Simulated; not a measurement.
# SrO (Fm-3m): Cu_i (void), q = +2

Aim: the structure, spin and electronic states of Cu_i (void) in SrO (Fm-3m) with charge +2. The model is a cell of 54 host atoms with 1 Cu put in.

Calculated with an electronic-structure code; plane-wave PAW DFT, r2SCAN; relaxation and single points of a defect supercell at fixed charge in a uniform background.

**1. The structure**

The cell holds 55 atoms: 27 Sr, 27 O and 1 Cu. Cell: a = 10.947 Å, b = 10.947 Å, c = 10.947 Å, α = 60.0°, β = 60.0°, γ = 60.0°. It derives from SrO (space group Fm-3m). Nearest the centre at fractional (0.250, 0.250, 0.917): Cu55 at 0.00 Å, O26 at 2.23 Å, Sr1 at 2.23 Å, Sr11 at 2.23 Å, O20 at 2.23 Å, Sr23 at 2.23 Å, O8 at 2.23 Å, O30 at 2.23 Å. The cell carries charge +2.

Known beforehand: the electronic dielectric constant, 3.86, and the static one, 21.43, computed on the host (DFPT, PBEsol, on the r2SCAN cell), and a cell off the functional's own equilibrium shifts the ionic part.

The cell's shortest repeat is 10.9 Å.

Spin is on, and the cell's moment is fixed at 1 μB.

**2. Geometry, r2SCAN**

Each atom starts 0.05 Å or so off its site in a random direction: a symmetric start keeps its symmetry, and would miss off-centre moves and Jahn–Teller distortions. Forces are taken at one point at (¼, ¼, ¼). The cell holds 2 electrons fewer than the neutral one, with a uniform background that keeps it neutral on the whole. The electron count is odd, so at least one spin is unpaired; this run locks the moment at 1 μB.

qp2_M1.relax/input.yaml

```yaml
crystal:
  lattice:
    - [0.0, 7.74040792, 7.74040792]
    - [7.74040792, 0.0, 7.74040792]
    - [7.74040792, 7.74040792, 0.0]
  atoms:
    - { symbol: Sr, position: [0.16666667, 0.16666667, 0.16666667] }
    - { symbol: O, position: [0.0, 0.0, 0.0] }
    - { symbol: Sr, position: [0.16666667, 0.16666667, 0.5] }
    - { symbol: O, position: [0.0, 0.0, 0.33333333] }
    - { symbol: Sr, position: [0.16666667, 0.16666667, 0.83333333] }
    - { symbol: O, position: [0.0, 0.0, 0.66666667] }
    - { symbol: Sr, position: [0.16666667, 0.5, 0.16666667] }
    - { symbol: O, position: [0.0, 0.33333333, 0.0] }
    - { symbol: Sr, position: [0.16666667, 0.5, 0.5] }
    - { symbol: O, position: [0.0, 0.33333333, 0.33333333] }
    - { symbol: Sr, position: [0.16666667, 0.5, 0.83333333] }
    - { symbol: O, position: [0.0, 0.33333333, 0.66666667] }
    - { symbol: Sr, position: [0.16666667, 0.83333333, 0.16666667] }
    - { symbol: O, position: [0.0, 0.66666667, 0.0] }
    - { symbol: Sr, position: [0.16666667, 0.83333333, 0.5] }
    - { symbol: O, position: [0.0, 0.66666667, 0.33333333] }
    - { symbol: Sr, position: [0.16666667, 0.83333333, 0.83333333] }
    - { symbol: O, position: [0.0, 0.66666667, 0.66666667] }
    - { symbol: Sr, position: [0.5, 0.16666667, 0.16666667] }
    - { symbol: O, position: [0.33333333, 0.0, 0.0] }
    - { symbol: Sr, position: [0.5, 0.16666667, 0.5] }
    - { symbol: O, position: [0.33333333, 0.0, 0.33333333] }
    - { symbol: Sr, position: [0.5, 0.16666667, 0.83333333] }
    - { symbol: O, position: [0.33333333, 0.0, 0.66666667] }
    - { symbol: Sr, position: [0.5, 0.5, 0.16666667] }
    - { symbol: O, position: [0.33333333, 0.33333333, 0.0] }
    - { symbol: Sr, position: [0.5, 0.5, 0.5] }
    - { symbol: O, position: [0.33333333, 0.33333333, 0.33333333] }
    - { symbol: Sr, position: [0.5, 0.5, 0.83333333] }
    - { symbol: O, position: [0.33333333, 0.33333333, 0.66666667] }
    - { symbol: Sr, position: [0.5, 0.83333333, 0.16666667] }
    - { symbol: O, position: [0.33333333, 0.66666667, 0.0] }
    - { symbol: Sr, position: [0.5, 0.83333333, 0.5] }
    - { symbol: O, position: [0.33333333, 0.66666667, 0.33333333] }
    - { symbol: Sr, position: [0.5, 0.83333333, 0.83333333] }
    - { symbol: O, position: [0.33333333, 0.66666667, 0.66666667] }
    - { symbol: Sr, position: [0.83333333, 0.16666667, 0.16666667] }
    - { symbol: O, position: [0.66666667, 0.0, 0.0] }
    - { symbol: Sr, position: [0.83333333, 0.16666667, 0.5] }
    - { symbol: O, position: [0.66666667, 0.0, 0.33333333] }
    - { symbol: Sr, position: [0.83333333, 0.16666667, 0.83333333] }
    - { symbol: O, position: [0.66666667, 0.0, 0.66666667] }
    - { symbol: Sr, position: [0.83333333, 0.5, 0.16666667] }
    - { symbol: O, position: [0.66666667, 0.33333333, 0.0] }
    - { symbol: Sr, position: [0.83333333, 0.5, 0.5] }
    - { symbol: O, position: [0.66666667, 0.33333333, 0.33333333] }
    - { symbol: Sr, position: [0.83333333, 0.5, 0.83333333] }
    - { symbol: O, position: [0.66666667, 0.33333333, 0.66666667] }
    - { symbol: Sr, position: [0.83333333, 0.83333333, 0.16666667] }
    - { symbol: O, position: [0.66666667, 0.66666667, 0.0] }
    - { symbol: Sr, position: [0.83333333, 0.83333333, 0.5] }
    - { symbol: O, position: [0.66666667, 0.66666667, 0.33333333] }
    - { symbol: Sr, position: [0.83333333, 0.83333333, 0.83333333] }
    - { symbol: O, position: [0.66666667, 0.66666667, 0.66666667] }
    - { symbol: Cu, position: [0.25, 0.25, 0.916667] }
  host:
    repeats: [3, 3, 3]
    atoms:
      - { symbol: Sr, position: [0.5, 0.5, 0.5] }
      - { symbol: O, position: [0.0, 0.0, 0.0] }
total_charge: 2
basis:
  ecutwfc: 500
  xc_grid: 2
hamiltonian:
  xc: r2scan
  pseudopotentials: { kind: paw, paw: { folder: soft_1 } }
kpoints:
  mp_grid: { grid: [1, 1, 1], shift: [0.25, 0.25, 0.25] }
magnetization:
  spin_polarized: true
  initial_magnetization: 1
  spin_locking: { lock_magnetization: hard }
scf:
  occupations: { method: fixed }
  max_iter: 60
output:
  forces: true
  charged_corrections:
    epsilon: 3.86
    static_epsilon: 21.43
    defect_position: [0.25, 0.25, 0.916667]
relax:
  f_tol: 0.02
  max_steps: 80
  random_displacement: { amplitude: 0.05, seed: 7984 }
checkpoint:
  write: "../qp2_M1.relax.run"
  compress: false
  write_wavefunctions: true
  write_every: 100000
```

Run with:

```sh
dft run input.yaml --threads 4 --pin off --max-ram 15073MiB --backend cpu --events-out ev --progress --plain --runs-dir out
```

Numbers of over 12 decimals in the logs are rounded to 6 here.

Log:

```text
[... repeated set-up lines and file paths are left out, and long positions are rounded to six places ...]
Warning: This run holds its total moment fixed (magnetization.spin_locking.lock_magnetization: hard) and mixes its density by anderson or broyden (scf.mixing.algorithm, typed or taken by auto). [...]
Engine: dft, aarch64-unknown-linux-gnu
Pseudopotentials: kind: paw
Pseudopotential: Sr, paw, valence charge 10, recommended cutoff 500 eV (meta_gga), soft_1/Sr.paw
Pseudopotential: O, paw, valence charge 6, recommended cutoff 500 eV (meta_gga), soft_1/O.paw
Pseudopotential: Cu, paw, valence charge 19, recommended cutoff 500 eV (meta_gga), soft_1/Cu.paw
Functional definition: r2SCAN
  parameter k0 = 0.174
  parameter k1 = 0.065
  parameter a1 = 4.9479
  exchange = r2scan_x(k0 = k0, k1 = k1, a1 = a1)
  correlation = r2scan_c
Crystal: 55 atoms, lattice volume = 927.516 Å³
Basis set: ecut = 500 eV, 23505 PW (Γ), exchange–correlation on 160×160×160 points (8 copies of the dense FFT grid, shifted against one another)
Bands: 280, of which v1, the nominal top of the filled ones, is band 225 counted from 1 (224 counted from 0)
Symmetry: 1 space group operations
k-points: 1
Non-local potential: Sr, projectors of the file, l = 0: 3, l = 1: 2, l = 2: 2
Non-local potential: O, projectors of the file, l = 0: 2, l = 1: 2, l = 2: 1
Non-local potential: Cu, projectors of the file, l = 0: 3, l = 1: 2, l = 2: 3, l = 3: 1
PAW form: soft (Blöchl's): semilocal exchange-correlation on the pseudo side does not see the compensation charge
PAW frozen core: Sr, regenerated for the run's functional (the file was generated under x = pbe(κ = 0.804, μ = 0.219515), c = pbe(β = 0.066725))
PAW frozen core: O, regenerated for the run's functional (the file was generated under x = pbe(κ = 0.804, μ = 0.219515), c = pbe(β = 0.066725))
PAW frozen core: Cu, regenerated for the run's functional (the file was generated under x = pbe(κ = 0.804, μ = 0.219515), c = pbe(β = 0.066725))
PAW one-centre angular grid: Sr, 302 points (default); XC on 160 Gauss nodes
PAW one-centre angular grid: O, 302 points (default); XC on 160 Gauss nodes
PAW one-centre angular grid: Cu, 590 points (default); XC on 160 Gauss nodes
Initial density: superposition of atomic densities (chi_scale 0.1, normalization cell, long waves kept (reshape's long-wave potential 0.07 eV rms))
Starting moments: Σ|m| = 1 μB on 55 of 55 sites
Initial wavefunctions: pseudopotential atomic-orbital guess
Functional: x = r2scan, c = r2scan; τ floored in thin density (d = 2e-4 eV/Å³)
SCF iter   1: F=—  HF=-118073.286834 eV  |F-HF|=—  |Δ(HF+E_count)|=         —  Δρ=3.73e-2 (↑3.49e-2 ↓3.73e-2)  dr2=4.07e1  dr2_τ=5.07e-1  dr2_m=1.09e-1  M=1.000 μB ∫|m|=1.067 μB  β_m=1.20  ethr=3.10e-3  ⟨swp⟩=9.0  Hψ=2016  notcnv=0  defer=104
preconditioner: auto → Resta (q_TF=auto, 2.418 Å⁻¹)  ε∞=3.3  [insulator: Δε(μ)=0.012 eV  Ē_g=15.744 eV  n_scr=228 (ndim 8)  ℏωp=24.0 eV  f_vac=0.000  ε∞_Penn≈3.3]
spin=Collinear: Resta preconditioning applied to the charge; magnetization (m = ρ↑ − ρ↓) channel mixes plain (no charge-response kernel on spin).
SCF iter   2: F=—  HF=-118070.834412 eV  |F-HF|=—  |Δ(HF+E_count)|=    2.45e0  Δρ=1.69e-2 (↑1.67e-2 ↓1.69e-2)  dr2=1.11e1  dr2_τ=1.58e-1  dr2_m=2.68e-2  M=1.000 μB ∫|m|=1.188 μB  β_m=1.20  ethr=3.10e-3  ⟨swp⟩=3.0  Hψ=789  notcnv=0  defer=103  κ⁻¹=1.0e0(r=1)
SCF iter   3: F=—  HF=-118071.010920 eV  |F-HF|=—  |Δ(HF+E_count)|=   1.77e-1  Δρ=1.12e-2 (↑1.06e-2 ↓1.12e-2)  dr2=5.25e0  dr2_τ=3.76e-2  dr2_m=1.83e-2  M=1.000 μB ∫|m|=1.285 μB  β_m=1.20  ethr=2.46e-3  ⟨swp⟩=3.5  Hψ=556  notcnv=0  defer=106  κ⁻¹=5.2e-2(r=2)
SCF iter   4: F=—  HF=-118072.091895 eV  |F-HF|=—  |Δ(HF+E_count)|=    1.08e0  Δρ=1.54e-2 (↑5.09e-3 ↓1.54e-2)  dr2=3.70e0  dr2_τ=6.48e-2  dr2_m=4.41e-1  M=1.000 μB ∫|m|=1.435 μB  β_m=1.20  ethr=1.17e-3  ⟨swp⟩=4.5  Hψ=867  notcnv=0  defer=106  κ⁻¹=4.4e-2(r=3)
SCF iter   5: F=—  HF=-118072.098990 eV  |F-HF|=—  |Δ(HF+E_count)|=   7.09e-3  Δρ=8.61e-3 (↑4.29e-3 ↓8.61e-3)  dr2=1.53e0  dr2_τ=1.79e-2  dr2_m=9.62e-2  M=1.000 μB ∫|m|=1.363 μB  β_m=1.20  ethr=8.24e-4  ⟨swp⟩=1.5  Hψ=601  notcnv=0  defer=107  κ⁻¹=1.4e-2(r=4)
SCF iter   6: F=—  HF=-118072.176979 eV  |F-HF|=—  |Δ(HF+E_count)|=   7.80e-2  Δρ=5.63e-3 (↑2.66e-3 ↓5.63e-3)  dr2=4.68e-1  dr2_τ=8.51e-3  dr2_m=6.12e-2  M=1.000 μB ∫|m|=1.316 μB  β_m=1.20  ethr=3.41e-4  ⟨swp⟩=3.5  Hψ=545  notcnv=0  defer=107  κ⁻¹=7.1e-3(r=5)
SCF iter   7: F=—  HF=-118072.188491 eV  |F-HF|=—  |Δ(HF+E_count)|=   1.15e-2  Δρ=2.92e-3 (↑2.13e-3 ↓2.92e-3)  dr2=1.70e-1  dr2_τ=2.26e-3  dr2_m=9.62e-3  M=1.000 μB ∫|m|=1.284 μB  β_m=1.20  ethr=1.04e-4  ⟨swp⟩=2.0  Hψ=872  notcnv=0  defer=106  κ⁻¹=2.3e-3(r=6)
SCF iter   8: F=—  HF=-118072.207865 eV  |F-HF|=—  |Δ(HF+E_count)|=   1.94e-2  Δρ=2.50e-3 (↑1.38e-3 ↓2.50e-3)  dr2=9.80e-2  dr2_τ=1.74e-3  dr2_m=9.57e-3  M=1.000 μB ∫|m|=1.275 μB  β_m=1.20  ethr=3.79e-5  ⟨swp⟩=3.5  Hψ=699  notcnv=0  defer=107  κ⁻¹=6.1e-4(r=7)
SCF iter   9: F=—  HF=-118072.213733 eV  |F-HF|=—  |Δ(HF+E_count)|=   5.87e-3  Δρ=1.13e-3 (↑8.21e-4 ↓1.13e-3)  dr2=2.19e-2  dr2_τ=4.88e-4  dr2_m=1.88e-3  M=1.000 μB ∫|m|=1.263 μB  β_m=1.20  ethr=2.18e-5  ⟨swp⟩=3.0  Hψ=632  notcnv=0  defer=106  κ⁻¹=3.9e-4(r=8)
SCF iter  10: F=—  HF=-118072.217748 eV  |F-HF|=—  |Δ(HF+E_count)|=   4.02e-3  Δρ=7.14e-4 (↑3.68e-4 ↓7.14e-4)  dr2=7.49e-3  dr2_τ=1.59e-4  dr2_m=9.35e-4  M=1.000 μB ∫|m|=1.258 μB  β_m=1.20  ethr=4.88e-6  ⟨swp⟩=3.0  Hψ=729  notcnv=0  defer=107  κ⁻¹=5.6e-4(r=8)
SCF iter  11: F=—  HF=-118072.220286 eV  |F-HF|=—  |Δ(HF+E_count)|=   2.54e-3  Δρ=2.81e-4 (↑2.28e-4 ↓2.81e-4)  dr2=1.34e-3  dr2_τ=3.02e-5  dr2_m=8.28e-5  M=1.000 μB ∫|m|=1.257 μB  β_m=1.20  ethr=1.67e-6  ⟨swp⟩=2.0  Hψ=582  notcnv=0  defer=106  κ⁻¹=1.8e-4(r=8)
SCF iter  12: F=—  HF=-118072.220815 eV  |F-HF|=—  |Δ(HF+E_count)|=   5.29e-4  Δρ=3.05e-4 (↑1.44e-4 ↓3.05e-4)  dr2=1.42e-3  dr2_τ=2.35e-5  dr2_m=1.54e-4  M=1.000 μB ∫|m|=1.256 μB  β_m=1.20  ethr=2.98e-7  ⟨swp⟩=2.0  Hψ=724  notcnv=0  defer=107  κ⁻¹=6.7e-5(r=8)
SCF iter  13: F=—  HF=-118072.220940 eV  |F-HF|=—  |Δ(HF+E_count)|=   1.25e-4  Δρ=1.48e-4 (↑9.72e-5 ↓1.48e-4)  dr2=3.34e-4  dr2_τ=5.68e-6  dr2_m=3.01e-5  M=1.000 μB ∫|m|=1.255 μB  β_m=1.20  ethr=2.98e-7  ⟨swp⟩=2.0  Hψ=529  notcnv=0  defer=107  κ⁻¹=3.3e-5(r=8)
SCF iter  14: F=—  HF=-118072.221005 eV  |F-HF|=—  |Δ(HF+E_count)|=   6.47e-5  Δρ=7.03e-5 (↑5.37e-5 ↓7.03e-5)  dr2=9.71e-5  dr2_τ=1.33e-6  dr2_m=5.18e-6  M=1.000 μB ∫|m|=1.255 μB  β_m=1.20  ethr=7.44e-8  ⟨swp⟩=2.0  Hψ=667  notcnv=0  defer=107  κ⁻¹=7.9e-5(r=8)
[...]
SCF iter   6: F=—  HF=-118076.580235 eV  |F-HF|=—  |Δ(HF+E_count)|=   1.81e-3  Δρ=4.66e-5 (↑3.09e-5 ↓4.66e-5)  dr2=1.73e-5  dr2_τ=1.51e-7  dr2_m=7.05e-7  M=1.000 μB ∫|m|=1.171 μB  β_m=1.20  ethr=7.27e-9  ⟨swp⟩=2.0  Hψ=913  notcnv=0  defer=96  κ⁻¹=1.8e-4(r=5)
SCF iter   7: F=—  HF=-118076.580301 eV  |F-HF|=—  |Δ(HF+E_count)|=   6.66e-5  Δρ=3.48e-5 (↑2.19e-5 ↓3.48e-5)  dr2=7.34e-6  dr2_τ=6.92e-8  dr2_m=4.21e-7  M=1.000 μB ∫|m|=1.171 μB  β_m=1.20  ethr=3.86e-9  ⟨swp⟩=3.0  Hψ=1000  notcnv=0  defer=96  κ⁻¹=6.6e-5(r=6)
SCF iter   8: F=—  HF=-118076.580334 eV  |F-HF|=—  |Δ(HF+E_count)|=   3.29e-5  Δρ=2.80e-5 (↑1.84e-5 ↓2.80e-5)  dr2=5.14e-6  dr2_τ=4.30e-8  dr2_m=2.27e-7  M=1.000 μB ∫|m|=1.171 μB  β_m=1.20  ethr=1.64e-9  ⟨swp⟩=3.0  Hψ=1082  notcnv=0  defer=96  κ⁻¹=1.4e-5(r=7)
SCF iter   9: F=—  HF=-118076.580376 eV  |F-HF|=—  |Δ(HF+E_count)|=   4.19e-5  Δρ=1.65e-5 (↑1.10e-5 ↓1.65e-5)  dr2=1.97e-6  dr2_τ=1.92e-8  dr2_m=7.82e-8  M=1.000 μB ∫|m|=1.171 μB  β_m=1.20  ethr=1.14e-9  ⟨swp⟩=3.5  Hψ=1084  notcnv=0  defer=96  κ⁻¹=6.6e-6(r=8)
SCF iter  10: F=—  HF=-118076.580395 eV  |F-HF|=—  |Δ(HF+E_count)|=   1.92e-5  Δρ=7.50e-6 (↑5.94e-6 ↓7.50e-6)  dr2=5.83e-7  dr2_τ=8.59e-9  dr2_m=9.55e-9  M=1.000 μB ∫|m|=1.171 μB  β_m=1.20  ethr=4.39e-10  ⟨swp⟩=3.5  Hψ=1167  notcnv=0  defer=96  κ⁻¹=1.6e-4(r=8)
SCF iter  11: F=—  HF=-118076.580398 eV  |F-HF|=—  |Δ(HF+E_count)|=   2.66e-6  Δρ=4.12e-6 (↑3.28e-6 ↓4.12e-6)  dr2=1.81e-7  dr2_τ=3.06e-9  dr2_m=4.94e-9  M=1.000 μB ∫|m|=1.171 μB  β_m=1.20  ethr=1.30e-10  ⟨swp⟩=3.0  Hψ=1083  notcnv=0  defer=96  κ⁻¹=1.4e-4(r=8)
SCF iter  12: F=-118076.580399 eV  HF=-118076.580399 eV  |F-HF|=2.75e-8  |Δ(HF+E_count)|=   9.05e-7  Δρ=1.30e-6 (↑1.02e-6 ↓1.30e-6)  dr2=1.90e-8  dr2_τ=3.31e-10  dr2_m=9.83e-10  M=1.000 μB ∫|m|=1.171 μB  ethr=2.23e-11  ⟨swp⟩=5.0  Hψ=2086  notcnv=0
SCF 18 converged in 12 iterations: F = -118076.580399 eV  dr2 = 1.90e-8
relax step  18: F+E_penalty+E_count = -118076.58039866 eV  Δ(F+E_penalty+E_count) = -1.231e-3 eV  max|allowed force component| = 1.304e-2 eV/Å  Δτ_max = 0.0173 Å  (12 SCF iters, accepted)
NSCF: frozen V_eff on 1 k-points
the band table was solved once a step of the walk had ended and its energy, with any forces and stress, was formed, with the checks that follow a solve (2873 applications of the Hamiltonian). They found nothing against the state; [...]
iter 1 solved again at ethr=4.27e-12 eV; its pass at ethr=3.10e-3 eV (dr2=1.92e-8 eV) is discarded
SCF iter   1: F=—  HF=-118076.580399 eV  |F-HF|=—  |Δ(HF+E_count)|=         —  Δρ=1.30e-6 (↑1.02e-6 ↓1.30e-6)  dr2=1.90e-8  dr2_τ=3.31e-10  dr2_m=9.82e-10  M=1.000 μB ∫|m|=1.171 μB  β_m=1.20  ethr=4.27e-12  ⟨swp⟩=2.0  Hψ=1723  notcnv=0
SCF iter   2: F=-118076.580399 eV  HF=-118076.580399 eV  |F-HF|=2.10e-8  |Δ(HF+E_count)|=   1.45e-8  Δρ=1.05e-6 (↑8.26e-7 ↓1.05e-6)  dr2=1.25e-8  dr2_τ=1.72e-10  dr2_m=3.10e-10  M=1.000 μB ∫|m|=1.171 μB  ethr=4.24e-12  ⟨swp⟩=3.0  Hψ=1386  notcnv=0
SCF 19 converged in 2 iterations: F = -118076.580399 eV  dr2 = 1.25e-8
NSCF: frozen V_eff on 1 k-points
the band table was solved once a step of the walk had ended and its energy, with any forces and stress, was formed, with the checks that follow a solve (1965 applications of the Hamiltonian). They found nothing against the state; [...]
SCF converged after 2 iterations
Stability not checked: this state was not tested for a lower state beside it, because the mixer in use, unlike msr1, does not test its closes by its own steps (another_mixer; see scf.mixing.algorithm and scf.lower_state_search)
Magnetization: 1.0000 μB (225.0000 up, 224.0000 down)
Absolute magnetization: 1.1638 μB (∫|ρ↑−ρ↓|, with the PAW one-centre terms)
Spin contamination: 0.0043 ħ² per cell (⟨S²⟩ above its minimum at these occupations)
Per-site moments (μB) at R_I (Å): [(-0.00143876, 1.009223), (0.000574106, 0.980754), (-2.5841398469734458e-5, 1.051250), [... 52 left out ...]
Free energy (F): -118076.580399 eV
Harris-Foulkes:  -118076.580399 eV  (|F-HF|=2.10e-8)
Internal energy: -118076.580399 eV  (E = F + TS)
E sigma→0 (E₀):  -118076.580399 eV
Fermi energy:    7.928611 (↑ 7.790863, ↓ 7.928611) eV
--- Per-component energies (eV) ---
  E_band       = -2375.504620
  E_kinetic    = 11191.747060
  E_local      = -31547.352233  (includes V_loc(G=0)·N_el)
  E_nonlocal   = 8568.779558
  E_hartree    = 9826.774777
  E_xc         = -6475.155559
  E_vxc        = -7515.424635  (∫ρ·V_xc dr)
  E_paw        = -79488.788503  (= ΣΔE_a)
  E_vpaw       = -3157.995125  (= ΣTr[D̂ρ^β])
  E_aug_tail   = 0.007792  (compensation charges beyond the density's cutoff)
  E_vtau       = 431.186667  (kinetic-family band-sum trace: ∫τ·v_τ [+ j·A + Jᵃ·Aᵃ] dr)
  E_ewald      = -30147.486795
  E_core_change = -5.106495  (= ΣΔE_core)
  E_smearing   = -0.000000  (= −TS)
  E_closure    = -0.000000  (closes the sum)
  E_deformation_potential = 37.730428  (in the stress; not in F)
  Σ components = -118076.580399   (vs F -118076.580399, Δ=0.00e0)
--- Forces (eV/Å), atoms counted from 1 ---
  atom   1  Sr     0.01286140    -0.00313934     0.00938702
  atom   2  O      0.00597228     0.00038579     0.00054394
  [... 2 atoms left out ...]
  atom   5  Sr    -0.00178490    -0.00131521     0.01277840
  [... 2 atoms left out ...]
  atom   8  O      0.00748367    -0.00522815    -0.00145302
  [... 1 atom left out ...]
  atom  10  O      0.00176731    -0.00000399    -0.00225111
  atom  11  Sr     0.00343511     0.00361049    -0.00266305
  [... 8 atoms left out ...]
  atom  20  O     -0.00402239     0.00068480     0.00183408
  [... 2 atoms left out ...]
  atom  23  Sr     0.00356941     0.00138064     0.00112846
  [... 2 atoms left out ...]
  atom  26  O     -0.00486449     0.00193455     0.00797978
  [... 3 atoms left out ...]
  atom  30  O      0.00728931    -0.00269917    -0.00120489
  [... 24 atoms left out ...]
  atom  55  Cu    -0.01124314    -0.00388860    -0.00900521
  max |Σ_I F_I| component: 1.00e-2 eV/Å
--- Charged-cell corrections in eV (Makov–Payne, q = +2.000 e, ε = 21.430) ---
  F (periodic)     = -118076.580399  (uncorrected; the corrections below are reported, never added to it)
  E_corr1          = +0.398008  (monopole, q²α_M/2εL)
  F Makov-Payne    = -118076.182390  (F + E_corr1; no measured alignment; for a localised charge, not one spread in a band: unchecked)
  no potential alignment in this run, which stands beside a crystal: run the host's input off dft write-host-input, and read the two finished runs by dft place-levels (neither reads a slab, a wire or a sheet, whose cell leaves a vacuum)
--- Band table (eV) ---
  k-point 0 ↑: bands = ["-108.4990", "-64.7312", "-64.5206", "-63.7164", [... 272 left out ...] "15.7547", "15.8972", "15.8998", "16.1215"]
  k-point 0 ↓: bands = ["-107.6107", "-63.5319", "-63.4706", "-63.3992", [... 272 left out ...] "15.7569", "15.9001", "15.9010", "16.1326"]
--- Relaxed structure (18 steps of the walk, 16 accepted, 0 SCFs on fresh bases) ---
  F+E_penalty+E_count = -118076.58039866 eV   max|allowed force component| = 1.304e-2 eV/Å
  atoms:
    - { symbol: Sr, position: [0.159415, 0.160203, 0.195028] }
    - { symbol: O, position: [-0.005017, -0.004934, 0.003727] }
    [... 2 atoms left out ...]
    - { symbol: Sr, position: [0.143858, 0.149187, 0.816663] }
    [... 2 atoms left out ...]
    - { symbol: O, position: [0.033593, 0.316921, -0.015603] }
    [... 1 atom left out ...]
    - { symbol: O, position: [-0.001858, 0.336112, 0.334078] }
    - { symbol: Sr, position: [0.159366, 0.528125, 0.827389] }
    [... 8 atoms left out ...]
    - { symbol: O, position: [0.320783, 0.021860, -0.002097] }
    [... 2 atoms left out ...]
    - { symbol: Sr, position: [0.538996, 0.158268, 0.825209] }
    [... 2 atoms left out ...]
    - { symbol: O, position: [0.331155, 0.324424, -0.008338] }
    [... 3 atoms left out ...]
    - { symbol: O, position: [0.321435, 0.330598, 0.688572] }
    [... 24 atoms left out ...]
    - { symbol: Cu, position: [0.253212, 0.233331, 0.899976] }
```

Run time: 18 min. Hardware: 4 threads of Arm Neoverse V1, shared host; peak memory 4 GiB.

(Part 1 of 2 ends here.)

[Logs are printed without paths, hosts, clocks, repeated set-up lines and the standing remarks that a program may print on its own settings, such as how far it seeks lower states.]

[Hosts, paths, dates, database ids (printed as entryN), source tags and the programs' standing remarks are cut or masked in the printed files.]

[A defect's name tells the site on which it was built; relaxed atoms can leave that site.]

[For some hosts the program warned that the k-mesh of the response run may be too coarse for force constants and the static dielectric constant; such warnings are not shown here.]
